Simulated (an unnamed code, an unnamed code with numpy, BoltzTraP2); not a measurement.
# Cu2O (Cuprite): band edges, effective masses and transport, part 3 of 3

Aim: where do the bands of Cu2O (Cuprite) have their extrema, how heavy are electrons and holes, and what Seebeck coefficient follows?

unnamed code; DFT PBEsol, scalar-relativistic, plane waves, PAW.

So far, gap on the ground-state mesh (eV): step 2 (a first look on a coarse mesh) 0.498; step 5 (k-mesh 8×8×8, smearing width 0.01 eV, other band count) 0.498. Also hole density-of-states mass at 300 K (m_e): step 6 (transport from the interpolated bands) 3.73.

The database entry behind the starting cell differs from later determinations by our own check (0.1 to 0.3 % short, probably kX units), so it need not match the best structure at ambient conditions.

### 7. BoltzTraP2 (continued)

Resolved: 1.6 or more steps of the interpolation mesh to the thermal or Fermi wavevector, and some 400 points in the thermal shell; interpolated between the rows of .condtens and .halltens to the stated doping; x, y and z agree. Transport, by row:

```
T (K)  doping (cm^-3, + holes)  mu - E_VBM (eV)  S x (uV/K)  sigma/tau x (1/(Ω m s))  kappa_e/tau x (W/(m K s))  R_H xyz, B along z (cm³/C)  resolved by the mesh
  300                 -1.00e21           0.8696       -31.8                  2.72e19                    1.97e14                    -0.00623                   yes
  300                 -3.00e20           0.6664       -61.5                  8.73e18                    6.00e13                     -0.0209                    no
  300                 -1.00e20           0.5728      -115.1                  3.00e18                    1.86e13                      -0.062                    no
  300                 -3.00e19            0.516        -203                  9.02e17                    5.13e12                      -0.206                   yes
  300                 -1.00e19           0.4799      -291.9                  2.99e17                    1.67e12                      -0.621                   yes
  300                 -1.00e18           0.4168      -487.2                  2.99e16                    1.65e11                       -6.22                   yes
  300                  1.00e18           0.1343       658.3                  1.76e16                    9.65e10                        11.9                   yes
  300                  1.00e19           0.0743       460.3                  1.76e17                    9.65e11                        1.19                   yes
  300                  3.00e19           0.0448       366.4                  5.28e17                    2.91e12                       0.397                   yes
  300                  1.00e20           0.0099       265.7                  1.76e18                    9.87e12                        0.12                   yes
  300                  3.00e20          -0.0288       179.6                  5.28e18                    3.01e13                      0.0411                    no
  300                  1.00e21          -0.0918          96                  1.70e19                    1.08e14                      0.0116                   yes
  600                 -1.00e21           0.8636       -57.6                  2.71e19                    3.76e14                    -0.00625                   yes
  600                 -3.00e20           0.6538      -112.5                  8.60e18                    1.09e14                     -0.0208                   yes
  600                 -1.00e20           0.5464      -187.5                  2.94e18                    3.43e13                     -0.0624                   yes
  600                 -3.00e19           0.4654      -282.3                  8.89e17                    1.09e13                      -0.206                   yes
  600                 -1.00e19           0.4042      -360.2                  3.06e17                    6.63e12                      -0.588                   yes
  600                 -1.00e18           0.3205      -233.9                  8.03e16                    1.37e13                       -1.27                   yes
  600                  1.00e18           0.2849        88.2                  6.66e16                    1.63e13                       0.145                   yes
  600                  1.00e19           0.2028       500.3                  1.76e17                    7.75e12                       0.973                   yes
  600                  3.00e19           0.1463       449.2                  5.00e17                    7.32e12                       0.366                   yes
  600                  1.00e20           0.0818       351.9                  1.65e18                    1.80e13                       0.111                   yes
  600                  3.00e20           0.0182       260.8                  4.90e18                    5.27e13                      0.0366                   yes
  600                  1.00e21          -0.0661       167.7                  1.58e19                    1.77e14                      0.0102                   yes
  900                 -1.00e21           0.8533       -84.6                  2.69e19                    5.45e14                     -0.0063                   yes
  900                 -3.00e20           0.6314        -153                  8.48e18                    1.59e14                     -0.0208                   yes
  900                 -1.00e20           0.5058      -227.2                  2.94e18                    7.06e13                     -0.0603                   yes
  900                 -3.00e19           0.4093      -252.1                  1.10e18                    8.04e13                      -0.143                   yes
  900                 -1.00e19            0.361      -174.4                  7.16e17                    1.10e14                      -0.158                   yes
  900                 -1.00e18           0.3356         -83                  6.18e17                    1.25e14                      -0.117                    no
  900                  1.00e18           0.3299       -57.2                  6.07e17                    1.27e14                      -0.101                    no
  900                  1.00e19           0.3045        66.5                  5.83e17                    1.32e14                      -0.016                   yes
  900                  3.00e19           0.2596       264.6                  6.89e17                    1.15e14                        0.11                   yes
  900                  1.00e20           0.1764       367.7                  1.56e18                    6.80e13                      0.0907                   yes
  900                  3.00e20           0.0877       307.4                  4.41e18                    7.77e13                      0.0338                   yes
  900                  1.00e21          -0.0215       213.3                  1.41e19                    2.06e14                     0.00983                   yes
```

Where its mesh resolves the carriers it lies within 6 µV/K of the own sums, in the mean over directions.

### 8. Transport again, with the gap or the interpolation changed

A gap that is too small overstates the minority carriers when hot, so the conduction bands are shifted up rigidly.

This step: DFT PBEsol, scalar-relativistic, plane waves, PAW (unnamed code with numpy post-processing).

Numbers from this step:

```
gap used : 2.02 eV
```

Mean of the diagonal. Table of Seebeck coefficient by n-type doping:

| n-type doping (cm^-3) | 300 K (μV/K) | 600 K (μV/K) | 900 K (μV/K) |
| --- | --- | --- | --- |
| 1.0e17 | -686 | -773 | -825 |
| 1.0e18 | -487 | -574 | -627 |
| 3.0e18 | -393 | -480 | -532 |
| 1.0e19 | -292 | -377 | -429 |
| 3.0e19 | -203 | -284 | -336 |
| 1.0e20 | -116 | -188 | -236 |
| 3.0e20 | -60.6 | -113 | -154 |
| 1.0e21 | -29.2 | -57.7 | -84.7 |

Mean of the diagonal. Seebeck coefficient against p-type doping:

```
p-type doping (cm^-3)  300 K (μV/K)  600 K (μV/K)  900 K (μV/K)
               1.0e17           851           945           998
               1.0e18           653           747           800
               3.0e18           558           652           706
               1.0e19           455           548           602
               3.0e19           361           454           507
               1.0e20           261           352           404
               3.0e20           177           260           311
               1.0e21           100           168           214
```

Settings: bands on 12×12×12 points, 599 star functions (5 a point), sums on 77×77×77; conduction bands shifted by 1.52 eV, to a gap of 2.02 eV (a typed value near the measured gaps).

For p-type 1e18 cm⁻³ at 900 K the Seebeck coefficient goes from -58 to 800 µV/K.

### 9. Results

* gap: 0.498 eV, direct
* valence-band maximum: Γ
* conduction-band minimum: Γ
* electron masses (mₑ): 0.94, 0.94, 0.94
* hole masses along [100], from the top branch down (mₑ): 3.27, 3.27, 0.13
* hole masses along [111], from the top branch down (mₑ): 3.04, 0.25, 0.25
* Seebeck coefficient at 300 K, n-type 1e19 cm⁻³ (x, y, z): -292, -292, -292 µV/K
* Seebeck coefficient at 300 K, p-type 1e19 cm⁻³ (x, y, z): 455, 455, 455 µV/K

**Reading.** Cu2O (Cuprite) has a direct gap of 0.50 eV at this level, from Γ to Γ, with conductivity masses of 0.94 mₑ (from the curvature) for electrons and 1.6 mₑ (thermal average) for holes. The conduction valley is nearly isotropic. The valence top is 3-fold degenerate, so holes have several branches whose masses depend on direction. At 1e20 cm⁻³ and 300 K the power factor over τ is larger for holes, by a factor of 3.0; equal relaxation times are assumed, which favours heavy bands. At low doping and high temperature, carriers excited across this gap cut the Seebeck coefficient and raise the Lorenz number. BoltzTraP2 and the finer own interpolation differ by 1 µV/K in the median over 31 shared points, 6 at most. Between 1e17 and 1e18 cm⁻³ the Seebeck coefficient of holes falls by 192 µV/K, the (k/e) ln 10 = 198 µV/K a decade of a non-degenerate gas. Semilocal functionals usually give gaps that are too small, and light masses that are too light along with them. The cell is held at the given size, where this functional leaves a pressure of -3.3 GPa; gaps, masses and elastic constants belong to that cell. Without spin–orbit coupling the valence top is threefold; the coupling would split off one band and change the heavy-hole masses. Heavy hole masses rest on level differences of a few meV, which the changing plane-wave count disturbs at this cutoff; they can be off by a quarter.

Comparison with the measured values:

```
                                       quantity  measured           PBEsol
                     band gap (direct gap) (eV)      2.17  0.50 (-1.67 eV)
effective mass (band mass at the minimum) (m_e)         1    0.94 (-6.0 %)
```

Measured values from arxiv:2103.03167 (2021) and pmc:5959916 (2018).

How well it matches: The band gap is off by -1.67 eV: a clear miss. Local and semilocal functionals usually give gaps below the measured ones. Zero-point and thermal motion shift the measured gap. The effective mass is off by -6.0 %: good agreement.

Measured cost of this study's runs, whether or not they are used above (PBEsol, Cu2O, 6 atoms), all on 4 threads of Arm Neoverse V1, shared host:

| program | run | k-mesh | cutoff | dense mesh | wall time |
| --- | --- | --- | --- | --- | --- |
| unnamed code | SCF | 8×8×8 | 420 eV | – | 2.9 s |
| unnamed code | SCF, dense-mesh levels and bands, from a saved state | 8×8×8 | 420 eV | 12×12×12 | 6.3 s |
| BoltzTraP2 | BoltzTraP2 interpolation and integration | – | – | 12×12×12 | 6.4 s |

[Launcher and loader lines and one remark on files are left out of these logs.]

[Logs are printed without paths, hosts, clocks, repeated set-up lines and the standing remarks that a program may print on its own settings, such as how far it seeks lower states.]

[Hosts, paths, dates, database ids (printed as entryN), source tags and the programs' standing remarks are cut or masked in the printed files.]
